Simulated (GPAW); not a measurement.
# MgCdTe2 (P-4m2): G0W0 on several meshes in GPAW

Aim: the GW shift of MgCdTe2 (P-4m2) against the k mesh.

Program: GPAW 26.7.0. Level of theory: LDA and many-body steps on it, plane waves. Results are calculated unless marked as measured.

## 1. Starting point

Symmetry: P-4m2, No. 115, tetragonal system. The conventional cell has a = 4.614 Å, b = 4.614 Å, c = 6.490 Å, α = 90.00°, β = 90.00°, γ = 90.00°. Mg has 4 Te at 2.80 Å nearest. Nearest to Cd lie 4 Te at 2.84 Å. Nearest to Te lie 2 Mg at 2.80 Å and 2 Cd at 2.84 Å. Farther neighbours and most contacts between anions are not listed.

Coordinates:

```
Mg Cd Te
1.0
     4.61362    0.00000    0.00000
     0.00000    4.61362    0.00000
     0.00000    0.00000    6.49047
Mg Cd Te
1 1 2
Cartesian
  2.3068 2.3068 3.2452
  0.0000 0.0000 0.0000
  0.0000 2.3068 1.6580
  2.3068 0.0000 4.8325
```

The cell and positions are those that the Materials Project relaxed with its own functionals (PBE, PBE+U or r2SCAN), kept fixed. Spin-orbit coupling is left out unless a step names it.

## 2. Empty states on the mesh, 2×2×2 mesh, 474 bands

This step: GPAW 26.7.0; DFT, LDA, plane waves, PAW.

The sums over transitions need many empty states on a uniform mesh; this step solves for them.

File run.py:

```python
import json
import numpy as np
from gpaw.mpi import world
from gpaw import GPAW

calc = GPAW('gs.gpw').fixed_density(kpts={'size': (2, 2, 2), 'gamma': True},
    parallel={'domain': 1, 'band': 1},
    txt='nscf.txt')
calc.diagonalize_full_hamiltonian(nbands=474)
calc.write('full.gpw', mode='all')
res = {}
kpts = calc.get_ibz_k_points()
res['kpts'] = kpts
res['eigenvalues'] = [calc.get_eigenvalues(kpt=k) for k in range(len(kpts))]
res['n_electrons'] = calc.get_number_of_electrons()

if world.rank == 0:
    with open('result.json', 'w') as f:
        json.dump(res, f, default=lambda x: x.tolist())
```

On the command line:

```
mpirun -n 4 gpaw python run.py
```

Numbers of over 12 decimals in the logs are rounded to 6 here.

What it wrote:

```text
Diagonalizing LCAO Hamiltonian
Converting LCAO to pw mode
convergence criteria:
- Maximum integral of absolute [eigenst]ate change: 4e-08 eV^2 / valence electron
maximum number of iterations: 100

SCF iterations
|iter     |     time |      energy | eigst |  dens |
|iter:   1|  |             | +0.41 |       |
|iter:   2|  |             | -1.16 |       |
|iter:   3|  |             | -2.51 |       |
|iter:   4|  |             | -3.87 |       |
|iter:   5|  |             | -4.98 |       |
|iter:   6|  |             | -6.17 |       |
|iter:   7|  |             | -7.15 |       |
|iter:   8|  |             | -7.82c|       |
SCF steps: 8
  __  _  _
 | _ |_)|_||  |
 |__||  | ||/\| - 26.7.0

Input parameters:
  mode=PW(ecut=450.000000),
  convergence={'density': 1e-06, 'bands': -3},
  gpts=array([24, 24, 32]),
  kpts=MonkhorstPack(size=(2, 2, 2), gamma=True),
  maxiter=100,
  nbands=25,
  occupations=Occupations(name='fermi-dirac', width=0.001, fixmagmom=False),
  parallel={'domain': 1, 'band': 1},
  xc=XC(name='LDA')
Matrix size: 2983x2983
# Writing to full.gpw (mode='all')
  [... matrices ...]

timing:  # [seconds]
  Total: 43.697  # ━━━━━━━━━━━━━━━━━━━━━━━━━━━━━━━━━━━━━━━━━━━━━━━━━━━━━━━━━━
```

Elapsed: 47 s, on 4 MPI ranks of Arm Neoverse V2, shared host; peak memory 3 GiB; 3.1 min of CPU time.

This step gave:

- gap: 1.224 eV
- k of the valence top: 0, 0, 0
- k of the conduction bottom: 0, 0, 0
- least direct gap: 1.224 eV
- k points computed: 6
- lowest point of the top converged band, above the valence top: 120.5573 eV

On this mesh the gap is 1.224 eV.

## 3. 2×2×2

Now the one-shot GW correction: screening in the RPA, then the self-energy of the levels asked for.

This step: G0W0 on LDA, plane waves, PAW.

File run.py:

```python
import json
import numpy as np
from gpaw.mpi import world
from gpaw.response.g0w0 import G0W0

gw = G0W0('full.gpw',
    filename='gw',
    kpts=[0],
    bands=(15, 19),
    ecut=78,
    nbands=216,
    integrate_gamma='WS',
    ppa=True)
gw.calculate()
res = {mode: {k: v for k, v in r.items() if k != 'sigma_eskwn'}
       for mode, r in gw.all_results.items()}

if world.rank == 0:
    with open('result.json', 'w') as f:
        json.dump(res, f, default=lambda x: x.tolist())
```

On the command line:

```
mpirun -n 4 gpaw python run.py
```

What it wrote:

```text
Using integrator: PointIntegrator
FrequencyGridDescriptor(from 0.000+0.000j to 0.000+27.211j eV, 2 points)
Nonperiodic BCs:  [False False False]
Using integrator: PointIntegrator
FrequencyGridDescriptor(from 0.000+0.000j to 0.000+27.211j eV, 2 points)
Nonperiodic BCs:  [False False False]
  ___  _ _ _
 |   || | | |
 | | || | | |
 |__ ||_____|
 |___|

BZ k-points: Symmetries present (total): 8

  [... matrices ...]
8 k-points: 2 x 2 x 2 Monkhorst-Pack grid + [1/4,1/4,1/4]
6 k-points in the irreducible part of the Brillouin zone
       k-points in crystal coordinates                weights
   0:     0.00000000    0.00000000    0.00000000          1/8
   1:     0.00000000    0.00000000    0.50000000          1/8
   2:     0.50000000    0.00000000    0.00000000          2/8
   3:     0.50000000    0.00000000    0.50000000          2/8
   4:     0.50000000    0.50000000    0.00000000          1/8
   5:     0.50000000    0.50000000    0.50000000          1/8

Distributing spins, k-points and bands (1 x 1 x 4) over 4 processes
Number of blocks: 1

Quasi particle states:
k-points (IBZ indices): [0]
Band range: (15, 19)
  [... matrices ...]
Computational parameters:
Plane wave cut-off: 78 eV
Number of bands: 216
Coulomb cutoff: None
Broadening: 0.1 eV

fxc modes: GW
Kernel: RPA
Using Godby-Needs plasmon-pole approximation:
  Fitting energy: i*E0, E0 = 1.000 Hartree
Summing all q:

Calculating screened Coulomb potential
No Coulomb truncation
FrequencyGridDescriptor(from 0.000+0.000j to 0.000+27.211j eV, 2 points)
Removing empty qpoint cache files...

Calculating chi0 body with:
    Ground state adapter containing:
    Number of spins: 1
    Number of kpoints: 8
    Number of irreducible kpoints: 6
    Number of completely occupied states: 17
    Number of partially occupied states: 17
    Occupied states memory: 4.78125 M / cpu

    Linear response parametrization:
    q_c: [0.0, 0.0, 0.0]
    Number of frequency points: 2
    Planewave cutoff: 78.0
    Number of bands: 216
    Number of planewaves: 229
    Broadening (eta): 1e-06
    comm.size: 4
    kncomm.size: 4
    blockcomm.size: 1

    Memory estimate of potentially large arrays:
        chi0_wGG: 1.600372 M / cpu
Integrating chi0 body.

Symmetries of q_c:
    Direct symmetries (Uq -> q): 8
    Indirect symmetries (TUq -> q): 8
In total 16 allowed symmetries.

  [... matrices ...]
6 groups of equivalent kpoints. 25.0% reduction.

Integral kind: response function
Integrating chi0 head and wings.

Symmetries of q_c:
    Direct symmetries (Uq -> q): 8
    Indirect symmetries (TUq -> q): 8
In total 16 allowed symmetries.

  [... matrices ...]
6 groups of equivalent kpoints. 25.0% reduction.

Integral kind: response function wings

Calculating chi0 body with:
    Ground state adapter containing:
    Number of spins: 1
    Number of kpoints: 8
    Number of irreducible kpoints: 6
    Number of completely occupied states: 17
    Number of partially occupied states: 17
    Occupied states memory: 4.78125 M / cpu

    Linear response parametrization:
[... the further q-points ...]

Results:
f:      Occupation numbers
eps:     KS-eigenvalues [eV]
vxc:     KS vxc [eV]
exx:     Exact exchange [eV]
sigma:   Self-energies [eV]
dsigma:  Self-energy derivatives
Z:       Renormalization factors
qp:      QP-energies [eV]

k-point 0 (0): (0.000, 0.000, 0.000)                GW
band       f     eps     vxc     exx   sigma  dsigma       Z      qp
                                                                   GW
  15   1.000   2.443 -14.979 -17.143   1.799  -0.279   0.782   2.157
  16   1.000   2.443 -14.979 -17.143   1.799  -0.279   0.782   2.157
  17   0.000   3.667 -12.695  -8.194  -3.540  -0.254   0.798   4.433
  18   0.000   5.133  -9.025  -4.950  -3.688  -0.247   0.802   5.444
```

It took 20 s on 4 MPI ranks; peak memory 1.6 GiB; 79 s of CPU time.

This step gave:

| Property | Result |
| --- | --- |
| G0W0 gap on the points computed | 2.276 eV |
| least direct G0W0 gap on the computed points | 2.276 eV |
| Z at the valence top | 0.7817 |
| Z at the conduction bottom | 0.7977 |
| starting gap on the mesh | 1.224 eV |
| k of the valence top | 0, 0, 0 |
| k of the conduction bottom | 0, 0, 0 |

The gap on the mesh goes from 1.22 eV to 2.28 eV, a correction of +1.05 eV.

## 4. Empty states on the mesh, 2×2×1 mesh, 226 bands

This step: DFT, LDA, plane waves, PAW.

File run.py:

```python
import json
import numpy as np
from gpaw.mpi import world
from gpaw import GPAW

calc = GPAW('gs.gpw').fixed_density(kpts={'size': (2, 2, 1), 'gamma': True},
    parallel={'domain': 1, 'band': 1},
    txt='nscf.txt')
calc.diagonalize_full_hamiltonian(nbands=226)
calc.write('full.gpw', mode='all')
res = {}
kpts = calc.get_ibz_k_points()
res['kpts'] = kpts
res['eigenvalues'] = [calc.get_eigenvalues(kpt=k) for k in range(len(kpts))]
res['n_electrons'] = calc.get_number_of_electrons()

if world.rank == 0:
    with open('result.json', 'w') as f:
        json.dump(res, f, default=lambda x: x.tolist())
```

On the command line:

```
mpirun -n 3 gpaw python run.py
```

What it wrote:

```text
Diagonalizing LCAO Hamiltonian
Converting LCAO to pw mode
convergence criteria:
- Maximum integral of absolute [eigenst]ate change: 4e-08 eV^2 / valence electron
maximum number of iterations: 100

SCF iterations
|iter     |     time |      energy | eigst |  dens |
|iter:   1|  |             | +0.48 |       |
|iter:   2|  |             | -1.02 |       |
|iter:   3|  |             | -2.40 |       |
|iter:   4|  |             | -3.79 |       |
|iter:   5|  |             | -4.87 |       |
|iter:   6|  |             | -6.09 |       |
|iter:   7|  |             | -7.05 |       |
|iter:   8|  |             | -7.72c|       |
SCF steps: 8
  __  _  _
 | _ |_)|_||  |
 |__||  | ||/\| - 26.7.0

Input parameters:
  mode=PW(ecut=450.000000),
  convergence={'density': 1e-06, 'bands': -3},
  gpts=array([24, 24, 32]),
  kpts=MonkhorstPack(size=(2, 2, 1), gamma=True),
  maxiter=100,
  nbands=25,
  occupations=Occupations(name='fermi-dirac', width=0.001, fixmagmom=False),
  parallel={'domain': 1, 'band': 1},
  xc=XC(name='LDA')
Matrix size: 2983x2983
# Writing to full.gpw (mode='all')
  [... matrices ...]

timing:  # [seconds]
  Total: 20.843  # ━━━━━━━━━━━━━━━━━━━━━━━━━━━━━━━━━━━━━━━━━━━━━━━━━━━━━━━━━━
```

It took 24 s on 3 MPI ranks; peak memory 2.2 GiB; 71 s of CPU time.

This step gave:

```yaml
gap: 1.224 eV
k_of_the_valence_top: 0, 0, 0
k_of_the_conduction_bottom: 0, 0, 0
least_direct_gap: 1.224 eV
k_points_computed: 3
lowest_point_of_the_top_converged_band_above_the_valence_top: 67.6822 eV
```

On this mesh the gap is 1.224 eV.

## 5. 2×2×1

This step: G0W0 on LDA, plane waves, PAW.

File run.py:

```python
import json
import numpy as np
from gpaw.mpi import world
from gpaw.response.g0w0 import G0W0

gw = G0W0('full.gpw',
    filename='gw',
    kpts=[0],
    bands=(15, 19),
    ecut=78,
    nbands=216,
    integrate_gamma='WS',
    ppa=True)
gw.calculate()
res = {mode: {k: v for k, v in r.items() if k != 'sigma_eskwn'}
       for mode, r in gw.all_results.items()}

if world.rank == 0:
    with open('result.json', 'w') as f:
        json.dump(res, f, default=lambda x: x.tolist())
```

On the command line:

```
mpirun -n 4 gpaw python run.py
```

What it wrote:

```text
Using integrator: PointIntegrator
FrequencyGridDescriptor(from 0.000+0.000j to 0.000+27.211j eV, 2 points)
Nonperiodic BCs:  [False False False]
Using integrator: PointIntegrator
FrequencyGridDescriptor(from 0.000+0.000j to 0.000+27.211j eV, 2 points)
Nonperiodic BCs:  [False False False]
  ___  _ _ _
 |   || | | |
 | | || | | |
 |__ ||_____|
 |___|

BZ k-points: Symmetries present (total): 8

  [... matrices ...]
4 k-points: 2 x 2 x 1 Monkhorst-Pack grid + [1/4,1/4,0.000000]
3 k-points in the irreducible part of the Brillouin zone
       k-points in crystal coordinates                weights
   0:     0.00000000    0.00000000    0.00000000          1/4
   1:     0.50000000    0.00000000    0.00000000          2/4
   2:     0.50000000    0.50000000    0.00000000          1/4

Distributing spins, k-points and bands (1 x 1 x 4) over 4 processes
Number of blocks: 1

Quasi particle states:
k-points (IBZ indices): [0]
Band range: (15, 19)
  [... matrices ...]
Computational parameters:
Plane wave cut-off: 78 eV
Number of bands: 216
Coulomb cutoff: None
Broadening: 0.1 eV

fxc modes: GW
Kernel: RPA
Using Godby-Needs plasmon-pole approximation:
  Fitting energy: i*E0, E0 = 1.000 Hartree
Summing all q:

Calculating screened Coulomb potential
No Coulomb truncation
FrequencyGridDescriptor(from 0.000+0.000j to 0.000+27.211j eV, 2 points)
Removing empty qpoint cache files...

Calculating chi0 body with:
    Ground state adapter containing:
    Number of spins: 1
    Number of kpoints: 4
    Number of irreducible kpoints: 3
    Number of completely occupied states: 17
    Number of partially occupied states: 17
    Occupied states memory: 4.78125 M / cpu

    Linear response parametrization:
    q_c: [0.0, 0.0, 0.0]
    Number of frequency points: 2
    Planewave cutoff: 78.0
    Number of bands: 216
    Number of planewaves: 229
    Broadening (eta): 1e-06
    comm.size: 4
    kncomm.size: 4
    blockcomm.size: 1

    Memory estimate of potentially large arrays:
        chi0_wGG: 1.600372 M / cpu
Integrating chi0 body.

Symmetries of q_c:
    Direct symmetries (Uq -> q): 8
    Indirect symmetries (TUq -> q): 8
In total 16 allowed symmetries.

  [... matrices ...]
3 groups of equivalent kpoints. 25.0% reduction.

Integral kind: response function
Integrating chi0 head and wings.

Symmetries of q_c:
    Direct symmetries (Uq -> q): 8
    Indirect symmetries (TUq -> q): 8
In total 16 allowed symmetries.

  [... matrices ...]
3 groups of equivalent kpoints. 25.0% reduction.

Integral kind: response function wings

Calculating chi0 body with:
    Ground state adapter containing:
    Number of spins: 1
    Number of kpoints: 4
    Number of irreducible kpoints: 3
    Number of completely occupied states: 17
    Number of partially occupied states: 17
    Occupied states memory: 4.78125 M / cpu

    Linear response parametrization:
[... the further q-points ...]

Results:
f:      Occupation numbers
eps:     KS-eigenvalues [eV]
vxc:     KS vxc [eV]
exx:     Exact exchange [eV]
sigma:   Self-energies [eV]
dsigma:  Self-energy derivatives
Z:       Renormalization factors
qp:      QP-energies [eV]

k-point 0 (0): (0.000, 0.000, 0.000)                GW
band       f     eps     vxc     exx   sigma  dsigma       Z      qp
                                                                   GW
  15   1.000   2.443 -14.979 -17.216   1.977  -0.290   0.775   2.241
  16   1.000   2.443 -14.979 -17.216   1.977  -0.290   0.775   2.241
  17   0.000   3.667 -12.695  -7.974  -3.831  -0.265   0.790   4.370
  18   0.000   5.133  -9.025  -4.814  -3.901  -0.257   0.795   5.380
```

Wall time 9 s (4 MPI ranks); peak memory 1.4 GiB.

Numbers from this step:

* G0W0 gap on the points computed: 2.129 eV
* least direct G0W0 gap on the computed points: 2.129 eV
* Z at the valence top: 0.7752
* Z at the conduction bottom: 0.7903
* starting gap on the mesh: 1.224 eV
* k of the valence top: 0, 0, 0
* k of the conduction bottom: 0, 0, 0

Against G0W0 in GPAW (2×2×2 mesh, 216 bands, screening to 78 eV, Godby-Needs plasmon pole), the gap moves by −0.147 eV.

## 6. The runs together

Times are wall times on 4 MPI ranks of Arm Neoverse V2, shared host, good to a factor of about two.

| run | mesh | bands | screening cutoff (eV) | DFT gap (eV) | gap on the mesh (eV) | direct (eV) | time |
| --- | --- | --- | --- | --- | --- | --- | --- |
| 2×2×2 | 2×2×2 | 216 | 78 | 1.224 | 2.276 | 2.276 | 20 s |
| 2×2×1 | 2×2×1 | 216 | 78 | 1.224 | 2.129 | 2.129 | 9 s |

## 7. Outcome

```yaml
2x2x2: 2.276 eV
2x2x1: 2.129 eV
known_limits: not at the basis limit; no spin-orbit coupling; coarse k mesh
```

2×2×1: −0.147 eV against 2×2×2. Bands and cutoff are finite, so the gap is not at the basis limit. The miss can reach some tenths of an eV and take either sign; the mesh is an error of its own. These stock PAW sets were not made for GW; the filled d or f shell of Te lies in the frozen core, which bears on start and correction. In the G0W0 runs levels were corrected at 1 k point alone, so a gap called «on the mesh» is the least over those, and an edge elsewhere would be missed. The 2×2×2 mesh is coarse for this cell, which bears on the long-range parts of exchange and screening. Mesh or cutoff lie under what a gap needs, so these runs test behaviour and cost; their gaps are not to be quoted. The many-body steps are scalar-relativistic: spin-orbit coupling is not in them.

[Paths, hosts, dates, memory and timing lines, banners, echoed tables and standing remarks are left out of the program output.]

[Logs are printed without paths, hosts, clocks, repeated set-up lines and the standing remarks that a program may print on its own settings, such as how far it seeks lower states.]

[Runs of the session that timed out or met a known fault of the program may be left out.]

[Hosts, paths, dates, database ids (printed as entryN), source tags and the programs' standing remarks are cut or masked in the printed files.]
